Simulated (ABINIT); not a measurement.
# BN (P6_3/mmc): one start, several treatments of the self-energy, part 2 of 2

Aim: compare treatments of exchange, screening and correlation for the gap of BN (P6_3/mmc).

ABINIT 10.8.3; PBE and many-body steps on it, plane waves. Known limits of the many-body steps: not at the basis limit; coarse k mesh.

So far. Step 5 (G0W0, Hybertsen-Louie plasmon pole): Against G0W0 in ABINIT (6×6×2 mesh, 115 bands, screening to 190.5 eV, Godby-Needs plasmon pole), the gap moves by +0.242 eV. Step 6 (G0W0, von der Linden-Horsch plasmon pole): Against G0W0 in ABINIT (6×6×2 mesh, 115 bands, screening to 190.5 eV, Godby-Needs plasmon pole), the gap moves by −0.011 eV.

**7. G0W0, Engel-Farid plasmon pole**

Level of this step: G0W0 on PBE, plane waves, norm-conserving pseudopotentials (ABINIT).

File run.abi:

```
acell 3*1.0 Angstrom
rprim 
  2.503989999987 0.000000000003 0.000000000000
  -1.251994999996 2.168518950810 0.000000000000
  0.000000000000 0.000000000000 6.661200000000
ntypat 2
znucl 5 7
natom 4
typat 1 1 2 2
xred 
  0.333333333333 0.666666666667 0.250000000000
  0.666666666667 0.333333333333 0.750000000000
  0.333333333333 0.666666666667 0.750000000000
  0.666666666667 0.333333333333 0.250000000000
pp_dirpath "pseudos"
pseudos "B.upf, N.upf"
ecut 36
ngkpt 6 6 2
nshiftk 1
shiftk 0 0 0
kptopt 1
chksymbreak 0
istwfk *1
occopt 1
irdwfk 1
optdriver 4
nband 115
gwcalctyp 0
ecutsigx 36
symsigma 1
nkptgw 3
kptgw 
  0.3333333333 0.3333333333 0.5000000000
  0.5000000000 0.0000000000 0.0000000000
  0.0000000000 0.0000000000 0.0000000000
bdgw 
  7 10
  7 10
  7 10
ecuteps 7
irdscr 1
ppmodel 4
indata_prefix "in"
outdata_prefix "out"
tmpdata_prefix "tmp"
```

Started as:

```console
$ OMP_NUM_THREADS=1 mpirun -n 8 abinit run.abi > log
```

What it wrote:

```text
.Version 10.8.3 of ABINIT. v10.8.2 released Aug 2026.

 Symmetries : space group P6_3/m m c (#194); Bravais hP (primitive hexag.)
[... echo of the input left out ...]
== DATASET  1 ==================================================================
-   mpi_nproc: 8, omp_nthreads: 1 (-1 if OMP is not activated)

--- !DatasetInfo
iteration_state: {dtset: 1, }
dimensions: {natom: 4, nkpt: 14, mband: 115, nsppol: 1, nspinor: 1, nspden: 1, mpw: 2542, }
cutoff_energies: {ecut:  36.0, pawecutdg:  -1.0, }
[...]
Band     E0 <VxcDFT>   SigX SigC(E0)      Z dSigC/dE  Sig(E)    E-E0       E
[...]
9   8.056  -8.606  -4.434  -4.064   0.864  -0.157  -8.513   0.093   8.150
       10  13.045 -13.670  -7.110  -5.109   0.820  -0.220 -12.480   1.190  14.235

== END DATASET(S) ==============================================================
================================================================================

 -outvars: echo values of variables after computation  --------
           etotal      0.0000000000E+00
            nband         115
             nkpt          14
          spgroup         194
 [... the other variables as echoed above ...]

 Calculation completed.
```

The job ended after 11 s (8 MPI ranks of Arm Neoverse N1, shared host; peak memory 1.1 GiB; 85 s of CPU time).

Numbers from this step:

```yaml
g0w0_gap_on_the_points_computed: 5.716 eV
starting_gap_on_the_mesh: 4.314 eV
k_of_the_valence_top: 0.3333, 0.3333, 0.5
k_of_the_conduction_bottom: 0.5, 0, 0
least_direct_g0w0_gap_on_the_computed_points: 6.190 eV
```

Against G0W0 in ABINIT (6×6×2 mesh, 115 bands, screening to 190.5 eV, Godby-Needs plasmon pole), the gap moves by +0.081 eV.

**8. One-shot Hartree-Fock**

This step: one-shot Hartree-Fock on PBE, plane waves, norm-conserving pseudopotentials.

run.abi, as its differences from that of step 7:

```diff
@@ -26,4 +26,4 @@
 optdriver 4
-nband 115
-gwcalctyp 0
+nband 12
+gwcalctyp 5
 ecutsigx 36
@@ -39,5 +39,4 @@
   7 10
-ecuteps 7
-irdscr 1
-ppmodel 4
+ixc_sigma 40
+fftgw 31
 indata_prefix "in"
```

Started as:

```console
$ OMP_NUM_THREADS=1 mpirun -n 6 abinit run.abi > log
```

What it wrote:

```text
.Version 10.8.3 of ABINIT. v10.8.2 released Aug 2026.

 Symmetries : space group P6_3/m m c (#194); Bravais hP (primitive hexag.)
[... echo of the input left out ...]
== DATASET  1 ==================================================================
-   mpi_nproc: 6, omp_nthreads: 1 (-1 if OMP is not activated)

--- !DatasetInfo
iteration_state: {dtset: 1, }
dimensions: {natom: 4, nkpt: 14, mband: 12, nsppol: 1, nspinor: 1, nspden: 1, mpw: 2542, }
cutoff_energies: {ecut:  36.0, pawecutdg:  -1.0, }
[...]
Band     E0 <VxcDFT>   SigX SigC(E0)      Z dSigC/dE  Sig(E)    E-E0       E
[...]
9   8.056  -8.606  -4.434   0.000   1.000   0.000  -4.434   4.172  12.229
       10  13.045 -13.670  -7.110   0.000   1.000   0.000  -7.110   6.560  19.605

== END DATASET(S) ==============================================================
================================================================================

 -outvars: echo values of variables after computation  --------
           etotal      0.0000000000E+00
            nband          12
             nkpt          14
          spgroup         194
 [... the other variables as echoed above ...]

 Calculation completed.
```

The job ended after 4.9 s (6 MPI ranks; peak memory 0.49 GiB; 28 s of CPU time).

This step gave:

| Property | Result |
| --- | --- |
| quasiparticle gap on the points computed | 12.63 eV |
| starting gap on the mesh | 4.314 eV |
| k of the valence top | 0.3333, 0.3333, 0.5 |
| k of the conduction bottom | 0.5, 0, 0 |
| least direct quasiparticle gap on the computed points | 13.29 eV |

Against G0W0 in ABINIT (6×6×2 mesh, 115 bands, screening to 190.5 eV, Godby-Needs plasmon pole), the gap moves by +6.998 eV.

**9. Screening, 6×6×2 mesh, 115 bands, screening to 190.5 eV**

This step: RPA screening on PBE, plane waves, norm-conserving pseudopotentials.

run.abi, as its differences from that of step 8:

```diff
@@ -25,18 +25,13 @@
 irdwfk 1
-optdriver 4
-nband 12
-gwcalctyp 5
-ecutsigx 36
-symsigma 1
-nkptgw 3
-kptgw 
-  0.3333333333 0.3333333333 0.5000000000
-  0.5000000000 0.0000000000 0.0000000000
-  0.0000000000 0.0000000000 0.0000000000
-bdgw 
-  7 10
-  7 10
-  7 10
-ixc_sigma 40
-fftgw 31
+optdriver 3
+nband 115
+ecuteps 7
+inclvkb 2
+awtr 1
+symchi 1
+gwcalctyp 2
+nfreqre 16
+freqremax 40 eV
+nfreqim 8
+spmeth 0
 indata_prefix "in"
```

Started as:

```console
$ OMP_NUM_THREADS=1 mpirun -n 8 abinit run.abi > log
```

What it wrote:

```text
.Version 10.8.3 of ABINIT. v10.8.2 released Aug 2026.

 Symmetries : space group P6_3/m m c (#194); Bravais hP (primitive hexag.)
[... echo of the input left out ...]
== DATASET  1 ==================================================================
-   mpi_nproc: 8, omp_nthreads: 1 (-1 if OMP is not activated)

--- !DatasetInfo
iteration_state: {dtset: 1, }
dimensions: {natom: 4, nkpt: 14, mband: 115, nsppol: 1, nspinor: 1, nspden: 1, mpw: 2542, }
cutoff_energies: {ecut:  36.0, pawecutdg:  -1.0, }
electrons: {nelect:   1.60000000E+01, charge:   0.00000000E+00, occopt:   1.00000000E+00, tsmear:   1.00000000E-02, }

 SCREENING: Calculation of the susceptibility and dielectric matrices

 Based on a program developped by R.W. Godby, V. Olevano, G. Onida, and L. Reining.
 Incorporated in ABINIT by V. Olevano, G.-M. Rignanese, and M. Torrent.
.Using double precision arithmetic ; gwpc =  8

[... cell and pseudopotentials left out ...]
--------------------------------------------------------------------------------

 ==== K-mesh for the wavefunctions ====
 Number of points in the irreducible wedge :    14
[... list of points left out ...]
 Together with 24 symmetry operations and time-reversal symmetry
 yields    72 points in the full Brillouin Zone.

 ==== Q-mesh for the screening function ====
 Number of points in the irreducible wedge :    14
[... list of points left out ...]
 Together with 24 symmetry operations and time-reversal symmetry
 yields    72 points in the full Brillouin Zone.

 setmesh: FFT mesh size selected  =    15x   15x   50
          total number of points  =        11250

 vcoul_init : cutoff-mode = AUXILIARY_FUNCTION
 q-points for optical limit:   1
     1)      0.000010    0.000020    0.000030

- screening: taking advantage of time-reversal symmetry
- Maximum band index for partially occupied states nbvw = 8
- Remaining bands to be divided among processors   nbcw = 107
- Number of bands treated by each node ~13

 Number of electrons calculated from density =   16.0000; Expected =   16.0000
 average of density, n =  0.065550
 r_s =    1.5386
 omega_plasma =   24.6969 [eV]

 calculating chi0 at frequencies [eV] :
  1    0.000000E+00    0.000000E+00
  2    2.666667E+00    0.000000E+00
  3    5.333333E+00    0.000000E+00
[...]
23    0.000000E+00    6.289881E+01
 24    0.000000E+00    8.856221E+01

--------------------------------------------------------------------------------
  q-point number  1        q = ( 0.000000, 0.000000, 0.000000) [r.l.u.]
--------------------------------------------------------------------------------
[... chi0 elements left out ...]
  [... further frequencies ...]

 No. of calculated frequencies >  15, stop printing
 For q-point:  0.000010 0.000020 0.000030
  dielectric constant =   4.2268
  dielectric constant without local fields =   4.5515

  Average fulfillment of the sum rule on Im[epsilon] for q-point    1 :     86.83  [%]
[... wings left out ...]
  q-point number  2        q = ( 0.166667, 0.000000, 0.000000) [r.l.u.]
--------------------------------------------------------------------------------
[... chi0 elements left out ...]
  [... further frequencies ...]

 No. of calculated frequencies >  15, stop printing
  Average fulfillment of the sum rule on Im[epsilon] for q-point    2 :     91.96  [%]

 [... 12 further q-points ...]
```

Wall time 8.6 min (8 MPI ranks); peak memory 1.2 GiB; 69 min of CPU time.

This step gave:

* ε∞ with local fields, on this mesh, along the program's q direction: 4.227
* the same without local fields: 4.551
* plasma frequency: 24.70 eV
* plane waves in the screening matrix: 213

**10. G0W0, contour deformation**

This step: G0W0 on PBE, plane waves, norm-conserving pseudopotentials.

run.abi, as its differences from that of step 9:

```diff
@@ -25,13 +25,18 @@
 irdwfk 1
-optdriver 3
+optdriver 4
 nband 115
+gwcalctyp 2
+ecutsigx 36
+symsigma 1
+nkptgw 3
+kptgw 
+  0.3333333333 0.3333333333 0.5000000000
+  0.5000000000 0.0000000000 0.0000000000
+  0.0000000000 0.0000000000 0.0000000000
+bdgw 
+  7 10
+  7 10
+  7 10
 ecuteps 7
-inclvkb 2
-awtr 1
-symchi 1
-gwcalctyp 2
-nfreqre 16
-freqremax 40 eV
-nfreqim 8
-spmeth 0
+irdscr 1
 indata_prefix "in"
```

What it wrote:

```text
.Version 10.8.3 of ABINIT. v10.8.2 released Aug 2026.

 Symmetries : space group P6_3/m m c (#194); Bravais hP (primitive hexag.)
[... echo of the input left out ...]
== DATASET  1 ==================================================================
-   mpi_nproc: 8, omp_nthreads: 1 (-1 if OMP is not activated)

--- !DatasetInfo
iteration_state: {dtset: 1, }
dimensions: {natom: 4, nkpt: 14, mband: 115, nsppol: 1, nspinor: 1, nspden: 1, mpw: 2542, }
cutoff_energies: {ecut:  36.0, pawecutdg:  -1.0, }
[...]
Band     E0 <VxcDFT>   SigX SigC(E0)      Z dSigC/dE  Sig(E)    E-E0       E
[...]
10  13.045 -13.670  -7.110  -5.111   0.755  -0.325 -12.577   1.093  14.138
       10   0.000   0.000   0.000  -0.039   0.000   0.000  -0.029  -0.029  -0.029

== END DATASET(S) ==============================================================
================================================================================

 -outvars: echo values of variables after computation  --------
           etotal      0.0000000000E+00
            nband         115
             nkpt          14
          spgroup         194
 [... the other variables as echoed above ...]

 Calculation completed.
```

It took 19 s on 8 MPI ranks; peak memory 1.5 GiB.

This step gave:

* G0W0 gap on the points computed: 5.678 eV
* starting gap on the mesh: 4.314 eV
* k of the valence top: 0.3333, 0.3333, 0.5
* k of the conduction bottom: 0.5, 0, 0
* least direct G0W0 gap on the computed points: 6.148 eV

Against G0W0 in ABINIT (6×6×2 mesh, 115 bands, screening to 190.5 eV, Godby-Needs plasmon pole), the gap moves by +0.043 eV.

**11. Screening, 6×6×2 mesh, 115 bands, screening to 190.5 eV**

This step: RPA screening on PBE, plane waves, norm-conserving pseudopotentials.

run.abi, as its differences from that of step 10:

```diff
@@ -25,18 +25,11 @@
 irdwfk 1
-optdriver 4
+optdriver 3
 nband 115
-gwcalctyp 2
-ecutsigx 36
-symsigma 1
-nkptgw 3
-kptgw 
-  0.3333333333 0.3333333333 0.5000000000
-  0.5000000000 0.0000000000 0.0000000000
-  0.0000000000 0.0000000000 0.0000000000
-bdgw 
-  7 10
-  7 10
-  7 10
 ecuteps 7
-irdscr 1
+inclvkb 2
+awtr 1
+symchi 1
+gwcalctyp 1
+nfreqre 0
+nfreqim 16
 indata_prefix "in"
```

What it wrote:

```text
.Version 10.8.3 of ABINIT. v10.8.2 released Aug 2026.

 Symmetries : space group P6_3/m m c (#194); Bravais hP (primitive hexag.)
[... echo of the input left out ...]
== DATASET  1 ==================================================================
-   mpi_nproc: 8, omp_nthreads: 1 (-1 if OMP is not activated)

--- !DatasetInfo
iteration_state: {dtset: 1, }
dimensions: {natom: 4, nkpt: 14, mband: 115, nsppol: 1, nspinor: 1, nspden: 1, mpw: 2542, }
cutoff_energies: {ecut:  36.0, pawecutdg:  -1.0, }
[...]
No. of calculated frequencies >  15, stop printing
 For q-point:  0.000010 0.000020 0.000030
  dielectric constant =   4.2268
  dielectric constant without local fields =   4.5515

  Average fulfillment of the sum rule on Im[epsilon] for q-point    1 :     86.83  [%]
[... wings left out ...]
  q-point number  2        q = ( 0.166667, 0.000000, 0.000000) [r.l.u.]
--------------------------------------------------------------------------------
[... chi0 elements left out ...]
  [... further frequencies ...]

 No. of calculated frequencies >  15, stop printing
  Average fulfillment of the sum rule on Im[epsilon] for q-point    2 :     91.96  [%]

 [... 12 further q-points ...]
```

It took 4.5 min on 8 MPI ranks; peak memory 1.1 GiB; 36 min of CPU time.

Numbers from this step:

| Property | Result |
| --- | --- |
| ε∞ with local fields, on this mesh, along the program's q direction | 4.227 |
| the same without local fields | 4.551 |
| plasma frequency | 24.70 eV |
| plane waves in the screening matrix | 213 |

**12. G0W0, analytic continuation**

This step: G0W0 on PBE, plane waves, norm-conserving pseudopotentials.

run.abi, as its differences from that of step 11:

```diff
@@ -25,11 +25,20 @@
 irdwfk 1
-optdriver 3
+optdriver 4
 nband 115
+gwcalctyp 1
+ecutsigx 36
+symsigma 1
+nkptgw 3
+kptgw 
+  0.3333333333 0.3333333333 0.5000000000
+  0.5000000000 0.0000000000 0.0000000000
+  0.0000000000 0.0000000000 0.0000000000
+bdgw 
+  7 10
+  7 10
+  7 10
 ecuteps 7
-inclvkb 2
-awtr 1
-symchi 1
-gwcalctyp 1
-nfreqre 0
-nfreqim 16
+irdscr 1
+nomegasi 12
+omegasimax 25 eV
 indata_prefix "in"
```

What it wrote:

```text
.Version 10.8.3 of ABINIT. v10.8.2 released Aug 2026.

 Symmetries : space group P6_3/m m c (#194); Bravais hP (primitive hexag.)
[... echo of the input left out ...]
== DATASET  1 ==================================================================
-   mpi_nproc: 8, omp_nthreads: 1 (-1 if OMP is not activated)

--- !DatasetInfo
iteration_state: {dtset: 1, }
dimensions: {natom: 4, nkpt: 14, mband: 115, nsppol: 1, nspinor: 1, nspden: 1, mpw: 2542, }
cutoff_energies: {ecut:  36.0, pawecutdg:  -1.0, }
[...]
Band     E0 <VxcDFT>   SigX SigC(E0)      Z dSigC/dE  Sig(E)    E-E0       E
[...]
10   8.106 -13.670  -7.110  -4.919   0.820  -0.219 -12.333   1.337   9.444
       10   0.000   0.000   0.000  -0.113  -0.020  -0.030  -0.129  -0.129  -0.129

== END DATASET(S) ==============================================================
================================================================================

 -outvars: echo values of variables after computation  --------
           etotal      0.0000000000E+00
            nband         115
             nkpt          14
          spgroup         194
 [... the other variables as echoed above ...]

 Calculation completed.
```

Run time: 19 s. Hardware: 8 MPI ranks; peak memory 1.3 GiB.

Numbers from this step:

```
G0W0 gap on the points computed              : 5.734 eV
starting gap on the mesh                     : 4.314 eV
k of the valence top                         : 0.3333, 0.3333, 0.5
k of the conduction bottom                   : 0.5, 0, 0
least direct G0W0 gap on the computed points : 5.858 eV
```

Against G0W0 in ABINIT (6×6×2 mesh, 115 bands, screening to 190.5 eV, Godby-Needs plasmon pole), the gap moves by +0.099 eV.

**13. The runs together**

Times are wall times on the hardware named with each run, good to a factor of about two. A run's time includes the screening step that it read.

```tsv
run	mesh	bands	screening cutoff (eV)	DFT gap (eV)	gap on the mesh (eV)	direct (eV)	ε∞ used	time
G0W0, Godby-Needs plasmon pole	6×6×2	115	190.5	4.314	5.635	6.114	4.23	92 s
G0W0, Hybertsen-Louie plasmon pole	6×6×2	115	190.5	4.314	5.877	6.374	4.23	92 s
G0W0, von der Linden-Horsch plasmon pole	6×6×2	115	190.5	4.314	5.624	6.116	4.23	83 s
G0W0, Engel-Farid plasmon pole	6×6×2	115	190.5	4.314	5.716	6.190	4.23	84 s
one-shot Hartree-Fock	6×6×2	-	-	4.314	12.633	13.293	-	4.9 s
G0W0, contour deformation	6×6×2	115	190.5	4.314	5.678	6.148	4.23	8.9 min
G0W0, analytic continuation	6×6×2	115	190.5	4.314	5.734	5.858	4.23	4.8 min
```

**14. Results**

```yaml
g0w0_godby_needs_plasmon_pole: 5.635 eV
g0w0_hybertsen_louie_plasmon_pole: 5.877 eV
g0w0_von_der_linden_horsch_plasmon_pole: 5.624 eV
g0w0_engel_farid_plasmon_pole: 5.716 eV
one_shot_hartree_fock: 12.633 eV
g0w0_contour_deformation: 5.678 eV
g0w0_analytic_continuation: 5.734 eV
known_limits: not at the basis limit; coarse k mesh
```

**Reading.** G0W0, Hybertsen-Louie plasmon pole: +0.242 eV against G0W0, Godby-Needs plasmon pole. G0W0, von der Linden-Horsch plasmon pole: −0.011 eV against G0W0, Godby-Needs plasmon pole. G0W0, Engel-Farid plasmon pole: +0.081 eV against G0W0, Godby-Needs plasmon pole. One-shot Hartree-Fock: +6.998 eV against G0W0, Godby-Needs plasmon pole. G0W0, contour deformation: +0.043 eV against G0W0, Godby-Needs plasmon pole. G0W0, analytic continuation: +0.099 eV against G0W0, Godby-Needs plasmon pole. Bare exchange alone opens the gap to 12.63 eV; against G0W0, correlation takes back 7.00 eV. Against experiment, by G0W0, Godby-Needs plasmon pole: the direct gap of 6.11 eV lies +0.13 eV from the measured 5.98 eV (exciton, quoted 2008). An exciton line or allowed optical edge lies below the quasiparticle gap by the binding energy; a forbidden edge can push the onset above it. These are gaps on the mesh, at modest bands and cutoff. The calculation has static nuclei and no excitons; a measured gap holds zero-point and thermal motion, which mostly lowers it. Bands and cutoff are finite, so the gap is not at the basis limit. The miss can reach some tenths of an eV and take either sign; the mesh is an error of its own. In the G0W0 runs levels were corrected at 3 k points alone, so a gap called «on the mesh» is the least over those, and an edge elsewhere would be missed. The 6×6×2 mesh is coarse for this cell, which bears on the long-range parts of exchange and screening.

[Paths, hosts, dates, memory and timing lines, banners, echoed tables and standing remarks are left out of the program output.]

[Logs are printed without paths, hosts, clocks, repeated set-up lines and the standing remarks that a program may print on its own settings, such as how far it seeks lower states.]

[Runs of the session that timed out or met a known fault of the program may be left out.]

[Hosts, paths, dates, database ids (printed as entryN), source tags and the programs' standing remarks are cut or masked in the printed files.]

[G0W0 gaps are taken among the corrected bands and points alone; a level outside them can change the order at an edge.]

[Where the unnamed code stands beside ABINIT at settings called matched, ABINIT's density can come from a denser mesh and the files from another edition; pairs whose starting gaps differed by over 0.03 eV were left out, so agreement reads better than it is.]
